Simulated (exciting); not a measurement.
Consider ZnSe (Stilleite), space group F-43m.

```
Se Zn
1.0
     0.00000    2.83380    2.83380
     2.83380    0.00000    2.83380
     2.83380    2.83380    0.00000
Se Zn
1 1
Cartesian
  4.2507 4.2507 4.2507
  0.0000 0.0000 0.0000
```

Absorber: atom 2, with 4 Se at 2.45 Å (tetrahedral, site symmetry -43m). Method: exciting, all-electron LAPW+lo, PBE, exchange and screened direct term (singlet BSE), 5×5×5 shifted k points, 18 conduction bands, |G+q| up to 3 bohr⁻¹, full RPA screening with nempty = 40, Lorentzian half width 0.83 eV.

What does the Zn K spectrum look like, and is there a bound core exciton?

Bound core exciton? No bright one: the first bright state (over 5 % of the brightest) lies at 1.08 eV from the Kohn–Sham onset and at 0.39 eV from the lowest bare transition of its own mesh; weaker or dark states reach down to 0.29 eV. Maxima (height): 3.9 eV (1.00), 12.0 eV (0.74) and 16.7 eV (0.47).

Energy from the Kohn–Sham onset, core level to the lowest empty state found on the meshes used; Im ε in relative units:

```tsv
E (eV)	Im ε
-5.5	0.03
-5.0	0.03
-4.5	0.03
-4.0	0.04
-3.5	0.04
-3.0	0.05
-2.5	0.06
-2.0	0.07
-1.5	0.08
-1.0	0.11
-0.5	0.14
0.0	0.21
0.5	0.32
1.0	0.51
1.5	0.69
2.0	0.75
2.5	0.76
3.0	0.84
3.5	0.96
4.0	1.00
4.5	0.94
5.0	0.85
5.5	0.74
6.0	0.65
6.5	0.61
7.0	0.59
7.5	0.58
8.0	0.58
8.5	0.58
9.0	0.56
9.5	0.54
10.0	0.54
10.5	0.59
11.0	0.65
11.5	0.71
12.0	0.74
12.5	0.70
13.0	0.62
13.5	0.54
14.0	0.49
14.5	0.45
15.0	0.44
15.5	0.44
16.0	0.46
16.5	0.47
17.0	0.47
17.5	0.45
18.0	0.43
18.5	0.42
19.0	0.40
19.5	0.38
20.0	0.37
```

With 125 k points the binding energies are rough. Exchange and the short-range direct term aren't converged in the kernel cutoff. The zero comes from the unshifted 4×4×4 ground-state mesh; it is exact only where the band minimum lies on that mesh. The Kohn–Sham onset, 9521 eV, is no photon energy (tabulated edge of the element: 9659 eV): the scale needs a rigid shift. No quasiparticle correction widens the gap or stretches the bands. Vibrations and energy-dependent lifetimes are left out. The structure is a published determination, not relaxed.

Wall times in the study that this comes from, which may hold more runs than are used here (exciting, PBE, LAPW, ZnSe, 2 atoms), all on 2 MPI ranks of Arm Neoverse V2, shared host:

| run | k-mesh | empty bands | runs | wall time |
| --- | --- | --- | --- | --- |
| SCF | 4×4×4 | – | 2 | 14 to 15 s each |
| core-level BSE | 5×5×5 | 18 | 1 | 27 min |

Each time is that of one step. Some steps read the files of earlier runs, which need not all be listed here.

[Banner, clock and machine lines of the logs are left out without a mark of their own.]

[Logs are printed without paths, hosts, clocks, repeated set-up lines and the standing remarks that a program may print on its own settings, such as how far it seeks lower states.]

[Hosts, paths, dates, database ids (printed as entryN), source tags and the programs' standing remarks are cut or masked in the printed files.]
